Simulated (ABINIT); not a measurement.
# Beyond one shot: WS2 (Tungstenite), part 3 of 3

Wanted: G0W0 and self-consistent gaps of WS2 (Tungstenite), with the cost of the cycles.

ABINIT 10.8.3; PBE and many-body steps on it, plane waves. Known limits of the many-body steps: not at the basis limit; no spin-orbit coupling; coarse k mesh.

So far. Step 11 (QSGW, cycle 3): Against the cycle before, the gap moves by −0.068 eV.

## Step 14: QSGW, cycle 4

This step: QSGW on PBE, plane waves, norm-conserving pseudopotentials.

The input, run.abi:

```
acell 3*1.0 Angstrom
rprim 
  3.153199999992 0.000000000002 0.000000000000
  -1.576599999998 2.730751303206 0.000000000000
  0.000000000000 0.000000000000 12.323000000000
ntypat 2
znucl 74 16
natom 6
typat 1 1 2 2 2 2
xred 
  0.333333333333 0.666666666667 0.250000000000
  0.666666666667 0.333333333333 0.750000000000
  0.333333333333 0.666666666667 0.622500000000
  0.666666666667 0.333333333333 0.122500000000
  0.333333333333 0.666666666667 0.877500000000
  0.666666666667 0.333333333333 0.377500000000
pp_dirpath "pseudos"
pseudos "W.upf, S.upf"
ecut 31
ngkpt 3 3 1
nshiftk 1
shiftk 0 0 0
kptopt 1
chksymbreak 0
istwfk *1
occopt 1
irdwfk 1
optdriver 4
nband 149
gwcalctyp 28
ecutsigx 31
symsigma 0
nkptgw 3
kptgw 
  0.0000000000 0.0000000000 0.0000000000
  0.3333333333 0.0000000000 0.0000000000
  0.3333333333 0.3333333333 0.0000000000
bdgw 
  13 32
  13 32
  13 32
ecuteps 4
irdscr 1
ppmodel 1
irdqps 1
rhoqpmix 0.3
indata_prefix "in"
outdata_prefix "out"
tmpdata_prefix "tmp"
```

On the command line:

```sh
$ OMP_NUM_THREADS=1 mpirun -n 8 abinit run.abi > log
```

The log of the run:

```text
.Version 10.8.3 of ABINIT. v10.8.2 released Aug 2026.

 Symmetries : space group P6_3/m m c (#194); Bravais hP (primitive hexag.)
[... echo of the input left out ...]
== DATASET  1 ==================================================================
-   mpi_nproc: 8, omp_nthreads: 1 (-1 if OMP is not activated)

--- !DatasetInfo
iteration_state: {dtset: 1, }
dimensions: {natom: 6, nkpt: 3, mband: 149, nsppol: 1, nspinor: 1, nspden: 1, mpw: 5917, }
cutoff_energies: {ecut:  31.0, pawecutdg:  -1.0, }
[...]
Convergence of QP corrections
 >>>>> For spin  1 <<<<<
.  kptgw no:  1; Maximum DeltaE = (   0.000   0.000) for band index:  1
.  kptgw no:  2; Maximum DeltaE = (   0.017   0.000) for band index:  2
.  kptgw no:  3; Maximum DeltaE = (   0.009  -0.000) for band index:  2

== END DATASET(S) ==============================================================
================================================================================

 -outvars: echo values of variables after computation  --------
           etotal      0.0000000000E+00
            nband         149
             nkpt           3
          spgroup         194
 [... the other variables as echoed above ...]

 Calculation completed.
```

It took 18 s on 8 MPI ranks of Arm Neoverse V2, shared host; peak memory 1.8 GiB; 2.4 min of CPU time.

Numbers from this step:

```yaml
quasiparticle_gap_on_the_points_computed: 1.856 eV
gap_of_the_density_functional_on_the_mesh: 1.305 eV
k_of_the_valence_top: 0, 0, 0
k_of_the_conduction_bottom: 0.3333, 0.3333, 0
least_direct_quasiparticle_gap_on_the_computed_points: 2.613 eV
```

Against the cycle before, the gap moves by +0.015 eV.

## Step 15: Screening, 3×3×1 mesh, 149 bands, screening to 108.8 eV

This step: RPA screening on PBE, plane waves, norm-conserving pseudopotentials.

run.abi: that of step 14 with these lines changed.

```diff
@@ -27,21 +27,13 @@
 irdwfk 1
-optdriver 4
+optdriver 3
 nband 149
+ecuteps 4
+inclvkb 2
+awtr 1
+symchi 1
 gwcalctyp 28
-ecutsigx 31
-symsigma 0
-nkptgw 3
-kptgw 
-  0.0000000000 0.0000000000 0.0000000000
-  0.3333333333 0.0000000000 0.0000000000
-  0.3333333333 0.3333333333 0.0000000000
-bdgw 
-  13 32
-  13 32
-  13 32
-ecuteps 4
-irdscr 1
-ppmodel 1
-irdqps 1
-rhoqpmix 0.3
+mbpt_sciss 0.751 eV
+nqptdm 1
+qptdm 
+  0 0 0
 indata_prefix "in"
```

The log of the run:

```text
.Version 10.8.3 of ABINIT. v10.8.2 released Aug 2026.

 Symmetries : space group P6_3/m m c (#194); Bravais hP (primitive hexag.)
[... echo of the input left out ...]
== DATASET  1 ==================================================================
-   mpi_nproc: 8, omp_nthreads: 1 (-1 if OMP is not activated)

--- !DatasetInfo
iteration_state: {dtset: 1, }
dimensions: {natom: 6, nkpt: 3, mband: 149, nsppol: 1, nspinor: 1, nspden: 1, mpw: 5917, }
cutoff_energies: {ecut:  31.0, pawecutdg:  -1.0, }
[...]
[... chi0 elements left out ...]
 For q-point:  0.000010 0.000020 0.000030
  dielectric constant =  14.4147
  dielectric constant without local fields =  15.7430

  Average fulfillment of the sum rule on Im[epsilon] for q-point    1 :     84.97  [%]
[... wings left out ...]
== END DATASET(S) ==============================================================
================================================================================

 -outvars: echo values of variables after computation  --------
           etotal      0.0000000000E+00
            nband         149
             nkpt           3
          spgroup         194
 [... the other variables as echoed above ...]

 Calculation completed.
```

Elapsed: 11 s, on 8 MPI ranks; peak memory 1.6 GiB.

This step gave:

| Quantity | Value |
| --- | --- |
| ε∞ with local fields, on this mesh, along the program's q direction | 14.41 |
| the same without local fields | 15.74 |
| plasma frequency | 25.99 eV |
| plane waves in the screening matrix | 279 |

This screening uses the functional's bands under a rigid shift, the mean opening of the cycle before.

## Step 16: Screening, 3×3×1 mesh, 149 bands, screening to 108.8 eV

This step: RPA screening on PBE from quasiparticle energies and orbitals, plane waves, norm-conserving pseudopotentials.

run.abi: that of step 15 with these lines changed.

```diff
@@ -33,7 +33,8 @@
 symchi 1
+irdqps 1
 gwcalctyp 28
-mbpt_sciss 0.751 eV
-nqptdm 1
+nqptdm 2
 qptdm 
-  0 0 0
+  0.3333333333 0.0000000000 0.0000000000
+  0.3333333333 0.3333333333 0.0000000000
 indata_prefix "in"
```

The input, mrgscr.stdin:

```
2
merged
q0_SCR
out_SCR
1
```

On the command line:

```sh
$ OMP_NUM_THREADS=1 mpirun -n 8 abinit run.abi > log; mrgscr < mrgscr.stdin
```

The log of the run:

```text
.Version 10.8.3 of ABINIT. v10.8.2 released Aug 2026.

 Symmetries : space group P6_3/m m c (#194); Bravais hP (primitive hexag.)
[... echo of the input left out ...]
== DATASET  1 ==================================================================
-   mpi_nproc: 8, omp_nthreads: 1 (-1 if OMP is not activated)

--- !DatasetInfo
iteration_state: {dtset: 1, }
dimensions: {natom: 6, nkpt: 3, mband: 149, nsppol: 1, nspinor: 1, nspden: 1, mpw: 5917, }
cutoff_energies: {ecut:  31.0, pawecutdg:  -1.0, }
[...]
q-point number  2        q = ( 0.333333, 0.333333, 0.000000) [r.l.u.]
--------------------------------------------------------------------------------
[... chi0 elements left out ...]
  Average fulfillment of the sum rule on Im[epsilon] for q-point    3 :     75.69  [%]

== END DATASET(S) ==============================================================
================================================================================

 -outvars: echo values of variables after computation  --------
           etotal      0.0000000000E+00
            nband         149
             nkpt           3
          spgroup         194
 [... the other variables as echoed above ...]

 Calculation completed.
```

Wall time 5.3 s (8 MPI ranks); peak memory 0.84 GiB; 42 s of CPU time.

This step gave:

```
plasma frequency                    : 25.99 eV
plane waves in the screening matrix : 279
```

This screening reads the quasiparticle levels of the cycle before.

## Step 17: QSGW, cycle 5

This step: QSGW on PBE, plane waves, norm-conserving pseudopotentials.

run.abi: that of step 16 with these lines changed.

```diff
@@ -27,14 +27,21 @@
 irdwfk 1
-optdriver 3
+optdriver 4
 nband 149
-ecuteps 4
-inclvkb 2
-awtr 1
-symchi 1
-irdqps 1
 gwcalctyp 28
-nqptdm 2
-qptdm 
+ecutsigx 31
+symsigma 0
+nkptgw 3
+kptgw 
+  0.0000000000 0.0000000000 0.0000000000
   0.3333333333 0.0000000000 0.0000000000
   0.3333333333 0.3333333333 0.0000000000
+bdgw 
+  13 32
+  13 32
+  13 32
+ecuteps 4
+irdscr 1
+ppmodel 1
+irdqps 1
+rhoqpmix 0.3
 indata_prefix "in"
```

On the command line:

```sh
$ OMP_NUM_THREADS=1 mpirun -n 8 abinit run.abi > log
```

The log of the run:

```text
.Version 10.8.3 of ABINIT. v10.8.2 released Aug 2026.

 Symmetries : space group P6_3/m m c (#194); Bravais hP (primitive hexag.)
[... echo of the input left out ...]
== DATASET  1 ==================================================================
-   mpi_nproc: 8, omp_nthreads: 1 (-1 if OMP is not activated)

--- !DatasetInfo
iteration_state: {dtset: 1, }
dimensions: {natom: 6, nkpt: 3, mband: 149, nsppol: 1, nspinor: 1, nspden: 1, mpw: 5917, }
cutoff_energies: {ecut:  31.0, pawecutdg:  -1.0, }
[...]
Convergence of QP corrections
 >>>>> For spin  1 <<<<<
.  kptgw no:  1; Maximum DeltaE = (  54.410  54.410) for band index:  2
.  kptgw no:  2; Maximum DeltaE = (   0.002   0.001) for band index: 16
.  kptgw no:  3; Maximum DeltaE = (  -0.004  -0.000) for band index:  2

== END DATASET(S) ==============================================================
================================================================================

 -outvars: echo values of variables after computation  --------
           etotal      0.0000000000E+00
            nband         149
             nkpt           3
          spgroup         194
 [... the other variables as echoed above ...]

 Calculation completed.
```

Wall time 18 s (8 MPI ranks); peak memory 1.8 GiB.

Numbers from this step:

```yaml
quasiparticle_gap_on_the_points_computed: 1.872 eV
gap_of_the_density_functional_on_the_mesh: 1.305 eV
k_of_the_valence_top: 0, 0, 0
k_of_the_conduction_bottom: 0.3333, 0.3333, 0
least_direct_quasiparticle_gap_on_the_computed_points: 2.614 eV
```

Against the cycle before, the gap moves by +0.016 eV.

## Step 18: Screening, 3×3×1 mesh, 149 bands, screening to 108.8 eV

This step: RPA screening on PBE, plane waves, norm-conserving pseudopotentials.

run.abi: that of step 17 with these lines changed.

```diff
@@ -27,21 +27,13 @@
 irdwfk 1
-optdriver 4
+optdriver 3
 nband 149
+ecuteps 4
+inclvkb 2
+awtr 1
+symchi 1
 gwcalctyp 28
-ecutsigx 31
-symsigma 0
-nkptgw 3
-kptgw 
-  0.0000000000 0.0000000000 0.0000000000
-  0.3333333333 0.0000000000 0.0000000000
-  0.3333333333 0.3333333333 0.0000000000
-bdgw 
-  13 32
-  13 32
-  13 32
-ecuteps 4
-irdscr 1
-ppmodel 1
-irdqps 1
-rhoqpmix 0.3
+mbpt_sciss 0.750 eV
+nqptdm 1
+qptdm 
+  0 0 0
 indata_prefix "in"
```

The log of the run:

```text
.Version 10.8.3 of ABINIT. v10.8.2 released Aug 2026.

 Symmetries : space group P6_3/m m c (#194); Bravais hP (primitive hexag.)
[... echo of the input left out ...]
== DATASET  1 ==================================================================
-   mpi_nproc: 8, omp_nthreads: 1 (-1 if OMP is not activated)

--- !DatasetInfo
iteration_state: {dtset: 1, }
dimensions: {natom: 6, nkpt: 3, mband: 149, nsppol: 1, nspinor: 1, nspden: 1, mpw: 5917, }
cutoff_energies: {ecut:  31.0, pawecutdg:  -1.0, }
[...]
[... chi0 elements left out ...]
 For q-point:  0.000010 0.000020 0.000030
  dielectric constant =  14.4180
  dielectric constant without local fields =  15.7468

  Average fulfillment of the sum rule on Im[epsilon] for q-point    1 :     84.97  [%]
[... wings left out ...]
== END DATASET(S) ==============================================================
================================================================================

 -outvars: echo values of variables after computation  --------
           etotal      0.0000000000E+00
            nband         149
             nkpt           3
          spgroup         194
 [... the other variables as echoed above ...]

 Calculation completed.
```

Wall time 11 s (8 MPI ranks); peak memory 1.6 GiB.

Numbers from this step:

```
ε∞ with local fields, on this mesh, along the program's q direction : 14.42
the same without local fields                                       : 15.75
plasma frequency                                                    : 25.99 eV
plane waves in the screening matrix                                 : 279
```

This screening uses the functional's bands under a rigid shift, the mean opening of the cycle before.

## Step 19: Screening, 3×3×1 mesh, 149 bands, screening to 108.8 eV

This step: RPA screening on PBE from quasiparticle energies and orbitals, plane waves, norm-conserving pseudopotentials.

run.abi: that of step 18 with these lines changed.

```diff
@@ -33,7 +33,8 @@
 symchi 1
+irdqps 1
 gwcalctyp 28
-mbpt_sciss 0.750 eV
-nqptdm 1
+nqptdm 2
 qptdm 
-  0 0 0
+  0.3333333333 0.0000000000 0.0000000000
+  0.3333333333 0.3333333333 0.0000000000
 indata_prefix "in"
```

mrgscr.stdin is that of step 16.

On the command line:

```sh
$ OMP_NUM_THREADS=1 mpirun -n 8 abinit run.abi > log; mrgscr < mrgscr.stdin
```

The log of the run:

```text
.Version 10.8.3 of ABINIT. v10.8.2 released Aug 2026.

 Symmetries : space group P6_3/m m c (#194); Bravais hP (primitive hexag.)
[... echo of the input left out ...]
== DATASET  1 ==================================================================
-   mpi_nproc: 8, omp_nthreads: 1 (-1 if OMP is not activated)

--- !DatasetInfo
iteration_state: {dtset: 1, }
dimensions: {natom: 6, nkpt: 3, mband: 149, nsppol: 1, nspinor: 1, nspden: 1, mpw: 5917, }
cutoff_energies: {ecut:  31.0, pawecutdg:  -1.0, }
[...]
q-point number  2        q = ( 0.333333, 0.333333, 0.000000) [r.l.u.]
--------------------------------------------------------------------------------
[... chi0 elements left out ...]
  Average fulfillment of the sum rule on Im[epsilon] for q-point    3 :     75.68  [%]

== END DATASET(S) ==============================================================
================================================================================

 -outvars: echo values of variables after computation  --------
           etotal      0.0000000000E+00
            nband         149
             nkpt           3
          spgroup         194
 [... the other variables as echoed above ...]

 Calculation completed.
```

The job ended after 5.4 s (8 MPI ranks; peak memory 0.84 GiB; 42 s of CPU time).

Numbers from this step:

```
plasma frequency                    : 25.99 eV
plane waves in the screening matrix : 279
```

This screening reads the quasiparticle levels of the cycle before.

## Step 20: QSGW, cycle 6

This step: QSGW on PBE, plane waves, norm-conserving pseudopotentials.

run.abi: that of step 19 with these lines changed.

```diff
@@ -27,14 +27,21 @@
 irdwfk 1
-optdriver 3
+optdriver 4
 nband 149
-ecuteps 4
-inclvkb 2
-awtr 1
-symchi 1
-irdqps 1
 gwcalctyp 28
-nqptdm 2
-qptdm 
+ecutsigx 31
+symsigma 0
+nkptgw 3
+kptgw 
+  0.0000000000 0.0000000000 0.0000000000
   0.3333333333 0.0000000000 0.0000000000
   0.3333333333 0.3333333333 0.0000000000
+bdgw 
+  13 32
+  13 32
+  13 32
+ecuteps 4
+irdscr 1
+ppmodel 1
+irdqps 1
+rhoqpmix 0.3
 indata_prefix "in"
```

On the command line:

```sh
$ OMP_NUM_THREADS=1 mpirun -n 8 abinit run.abi > log
```

The log of the run:

```text
.Version 10.8.3 of ABINIT. v10.8.2 released Aug 2026.

 Symmetries : space group P6_3/m m c (#194); Bravais hP (primitive hexag.)
[... echo of the input left out ...]
== DATASET  1 ==================================================================
-   mpi_nproc: 8, omp_nthreads: 1 (-1 if OMP is not activated)

--- !DatasetInfo
iteration_state: {dtset: 1, }
dimensions: {natom: 6, nkpt: 3, mband: 149, nsppol: 1, nspinor: 1, nspden: 1, mpw: 5917, }
cutoff_energies: {ecut:  31.0, pawecutdg:  -1.0, }
[...]
Convergence of QP corrections
 >>>>> For spin  1 <<<<<
.  kptgw no:  1; Maximum DeltaE = (  54.410  54.410) for band index:  2
.  kptgw no:  2; Maximum DeltaE = (  -0.001   0.000) for band index:  2
.  kptgw no:  3; Maximum DeltaE = (  -0.001  -0.000) for band index:  2

== END DATASET(S) ==============================================================
================================================================================

 -outvars: echo values of variables after computation  --------
           etotal      0.0000000000E+00
            nband         149
             nkpt           3
          spgroup         194
 [... the other variables as echoed above ...]

 Calculation completed.
```

Elapsed: 18 s, on 8 MPI ranks; peak memory 1.8 GiB; 2.4 min of CPU time.

Numbers from this step:

- quasiparticle gap on the points computed: 1.874 eV
- gap of the density functional on the mesh: 1.305 eV
- k of the valence top: 0, 0, 0
- k of the conduction bottom: 0.3333, 0.3333, 0
- least direct quasiparticle gap on the computed points: 2.613 eV

Against the cycle before, the gap moves by +0.002 eV.

## Step 21: The runs together

Times are wall times on 8 MPI ranks of Arm Neoverse V2, shared host, good to a factor of about two. A run's time includes the screening step that it read.

```
          run   mesh  bands  screening cutoff (eV)  DFT gap (eV)  gap on the mesh (eV)  direct (eV)  ε∞ used  time
         G0W0  3×3×1    149                  108.8         1.305                 1.991        2.548    17.56  19 s
QSGW, cycle 1  3×3×1    149                  108.8         1.305                 2.164        2.738    17.56  32 s
QSGW, cycle 2  3×3×1    149                  108.8         1.305                 1.909        2.642    14.42  35 s
QSGW, cycle 3  3×3×1    149                  108.8         1.305                 1.841        2.614    14.45  35 s
QSGW, cycle 4  3×3×1    149                  108.8         1.305                 1.856        2.613    14.41  35 s
QSGW, cycle 5  3×3×1    149                  108.8         1.305                 1.872        2.614    14.41  35 s
QSGW, cycle 6  3×3×1    149                  108.8         1.305                 1.874        2.613    14.42  35 s
```

## Step 22: What came out

```yaml
g0w0: 1.991 eV
qsgw_cycle_1: 2.164 eV
qsgw_cycle_2: 1.909 eV
qsgw_cycle_3: 1.841 eV
qsgw_cycle_4: 1.856 eV
qsgw_cycle_5: 1.872 eV
qsgw_cycle_6: 1.874 eV
known_limits: not at the basis limit; no spin-orbit coupling; coarse k mesh
```

In words: Only the bands that the input lists are updated; the others, empty or deep, keep the functional's energies or take a rigid shift. QSGW ends at 1.87 eV, −0.12 eV from G0W0, after 6 cycles that took 3.2 min beside the first screening; the last moved the gap by 0.002 eV. The first cycle of QSGW takes the full correction, without the factor Z, so it overshoots the one-shot value. Bands and cutoff are finite, so the gap is not at the basis limit. The miss can reach some tenths of an eV and take either sign; the mesh is an error of its own. In the G0W0 runs levels were corrected at 2 k points alone, so a gap called «on the mesh» is the least over those, and an edge elsewhere would be missed. A denser mesh or path gives a starting gap of 0.98 eV: the GW mesh misses a band edge, so its gaps are not the fundamental one. The 3×3×1 mesh is coarse for this cell, which bears on the long-range parts of exchange and screening. In the updated screening the q = 0 part is built from Kohn-Sham bands under a rigid shift, the other q from the quasiparticle levels. The many-body steps are scalar-relativistic: spin-orbit coupling is not in them.

[Paths, hosts, dates, memory and timing lines, banners, echoed tables and standing remarks are left out of the program output.]

[Logs are printed without paths, hosts, clocks, repeated set-up lines and the standing remarks that a program may print on its own settings, such as how far it seeks lower states.]

[Runs of the session that timed out or met a known fault of the program may be left out.]

[Hosts, paths, dates, database ids (printed as entryN), source tags and the programs' standing remarks are cut or masked in the printed files.]

[G0W0 gaps are taken among the corrected bands and points alone; a level outside them can change the order at an edge.]

[Where the unnamed code stands beside ABINIT at settings called matched, ABINIT's density can come from a denser mesh and the files from another edition; pairs whose starting gaps differed by over 0.03 eV were left out, so agreement reads better than it is.]
